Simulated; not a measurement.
# Predicting a coupling of Ba2CuWO6 from a short series in isotropic strain

One exchange coupling of Ba2CuWO6 was computed for several values of isotropic strain. Fit a simple law to all rows but one, and predict the row left out.

Program: an electronic-structure code. Level of theory: PBEsol with U = 6 eV on Cu d; plane-wave spin-polarised DFT, collinear, default PAW files, exchange couplings from one run's states. Results are calculated unless marked as measured.

## Step 1: The structure

It takes space group I4/m (No. 87, tetragonal). Conventional cell: a = 5.564 Å, b = 5.564 Å, c = 8.636 Å, α = 90.00°, β = 90.00°, γ = 90.00°. Nearest to Ba lie 12 O at 2.79 to 3.01 Å. Nearest to Cu lie 6 O at 2.01 to 2.42 Å. Nearest to W lie 6 O at 1.90 to 1.93 Å. Nearest to O lie 1 W at 1.93 Å and 1 Cu at 2.01 Å and 4 Ba at 2.83 to 3.01 Å. Nearest to O lie 1 W at 1.90 Å and 1 Cu at 2.42 Å and 4 Ba at 2.79 Å. Farther neighbours and most contacts between anions are not listed.

## Step 2: The reference run

Contents of input.yaml:

```yaml
crystal:
  lattice:
    - [-2.7821, 2.7821, 4.31815]
    - [2.7821, -2.7821, 4.31815]
    - [2.7821, 2.7821, -4.31815]
  atoms:
    - { symbol: Ba, position: [0.75, 0.25, 0.5] }
    - { symbol: Ba, position: [0.25, 0.75, 0.5] }
    - { symbol: Cu, position: [0.0, 0.0, 0.0], spin: 0.7 }
    - { symbol: W, position: [0.5, 0.5, 0.0] }
    - { symbol: O, position: [0.238, 0.272, 0.51] }
    - { symbol: O, position: [0.272, 0.762, 0.034] }
    - { symbol: O, position: [0.762, 0.728, 0.49] }
    - { symbol: O, position: [0.728, 0.238, 0.966] }
    - { symbol: O, position: [0.28, 0.28, 0.0] }
    - { symbol: O, position: [0.72, 0.72, 0.0] }
magnetization:
  spin_polarized: true
kpoints:
  mp_grid: { grid: [8, 8, 8] }
  band_path:
    path:
      - [0.0, 0.0, 0.0]
      - [0.0, 0.0, 0.5]
      - [0.25, 0.25, 0.25]
      - [0.0, 0.5, 0.0]
      - [0.0, 0.0, 0.0]
      - [0.5, 0.5, -0.5]
      - [0.3537743525, 0.6462256475, -0.3537743525]
    npoints: 11
hamiltonian:
  xc: pbesol
  hubbard:
    sites: [{ species: Cu, l: d, u_eff: 6.0, starting_ns: occupation_matrices }]
    projectors: ortho-atomic
scf:
  occupations: { method: fermi_dirac, width: 0.05 }
  lower_state_search: "off"
output:
  write_bands: true
  eigenstates:
    nscf_kmesh: { grid: [8, 8, 8] }
    top_band: c90
    exchange_couplings: { magnetic: [{ species: Cu }] }
checkpoint:
  read: ground.run
```

On the command line:

```console
> dft run input.yaml --threads 8 --pin off --max-ram 15360MiB --backend cpu --events-out ev --progress --plain --runs-dir out
```

Numbers of over 12 decimals in the logs are rounded to 6 here.

Log:

```text
[...]
k-point 1 ↑: bands = [... 41 lower, 9.7312, 9.9536, 10.0150, 10.0849, 13.6575, 13.7408, 13.8547, 15.0215, ... 6 higher]
  k-point 2 ↑: bands = [... 41 lower, 9.5165, 9.8656, 9.8709, 9.9910, 13.5640, 13.9004, 13.9861, 15.7797, ... 6 higher]
  k-point 77 ↓: bands = [... 41 lower, 9.6761, 9.6761, 10.3040, 11.1601, 13.4026, 14.2958, 14.2958, 15.9760, ... 6 higher]
Occupation matrices written to <dir>
[key lines of the parts left out:]
SCF converged after 18 iterations
Magnetization: 1.0000 μB (45.0000 up, 44.0000 down)
Free energy (F): -31942.565703 eV
Fermi energy:    10.784101 eV
```

The job ended after 8.2 min (8 threads of Arm Neoverse V2, shared host; peak memory 4 GiB).

The state is ferromagnetic, the couplings are taken by the formula for constrained moments, and E = −Σ J_ij e_i·e_j over ordered pairs of unit vectors. The series follows the Cu–Cu pairs at 7.87 Å that are the strongest in this run. The other runs scale the cell and the atoms with it by 1 + ε, without relaxing, and converge the same order anew.

## Step 3: The series

| strain ε (%) | J (meV) | mean-field temperature (K) | largest moment (μB) | cheapest rotation on the mesh | gap |
| --- | --- | --- | --- | --- | --- |
| -4 | -5.034 | 169 | 0.69 | negative | open |
| -2 | ? | ? | ? | ? | ? |
| 0 | -4.354 | 146 | 0.69 | negative | open |
| +2 | -4.234 | 143 | 0.68 | negative | open |
| +4 | -4.199 | 143 | 0.67 | negative | open |

The cheapest rotation is the lowest energy of a small turn of the moments; a negative one marks a state that is not the lowest by its couplings. Wanted: J at strain ε = -2 %.

## Step 4: The fit

J is a net of several terms, and no law is assured; as a first guess try a power of the distance, |J| ∝ d^(−n), a straight line of ln|J| against ln(1 + ε): ln|J| = a + b ln(1 + ε), with n = −b.

| x = ln(1 + ε) | y = ln\|J\| | x − x̄ | y − ȳ | fit |
| --- | --- | --- | --- | --- |
| -0.04082 | 1.616 | -0.0454 | 0.125 | 1.598 |
| 0 | 1.471 | -0.00455 | -0.0202 | 1.502 |
| 0.01980 | 1.443 | 0.0153 | -0.0482 | 1.455 |
| 0.03922 | 1.435 | 0.0347 | -0.0565 | 1.410 |

With x̄ = 0.004550 and ȳ = 1.491, least squares gives b = Σ(x − x̄)(y − ȳ)/Σ(x − x̄)² = -2.353 and a = ȳ − b x̄ = 1.502. At x = -0.02020 the line gives y = 1.550, so J = -4.71 meV.

## Step 5: What came out

```json
{
 "J predicted by the fit": "-4.71 meV",
 "J of the withheld run": "-4.61 meV",
 "mean-field temperature of the withheld run": "154 K",
 "largest moment of the withheld run": "0.689 μB",
 "its cheapest rotation and gap": "negative, open"
}
```

**Reading.** The fit predicts -4.71 meV, and the withheld run gave -4.61 meV: a miss of 2.1 %. The line holds the rows used within 4 % of J. The mean exponent is n = 2.4; between neighbouring rows it runs from 0.43 to 3.6. In 5 of the 5 runs the program gave no Tyablikov temperature (state not lowest). In every row the state is not the lowest by its own couplings, so another order may lie lower. Where the cheapest rotation is negative the state is not the lowest by its own couplings, or nearly so, and the mean-field temperature can be that of another order; the fit is made on J alone.

To bear in mind: Computed site moments are counted inside spheres whose size follows the cell. Atoms were strained with the cell and not relaxed. Temperatures are mean-field values for classical spins, which lie above the model's own transition. The cell is a database entry; whether it is the phase that this substance takes at low temperature was not checked, so the results belong to this structure alone. Left out of this account: 1 Monte Carlo run that failed a check (kept pairs that miss the full mean field or do not join the spins in all directions, a cold end out of equilibrium, or a doubtful anisotropy). The program's own search for lower states was off in the run that this rests on.

[Logs and program files are shortened in this print: banners, set-up blocks, solver, clock and traceback lines can be left out without a mark of their own.]

[Logs are printed without paths, hosts, clocks, repeated set-up lines and the standing remarks that a program may print on its own settings, such as how far it seeks lower states.]

[Hosts, paths, dates, database ids (printed as entryN), source tags and the programs' standing remarks are cut or masked in the printed files.]

[Where a cell is said to come from a database of computed structures, the database is the Materials Project.]
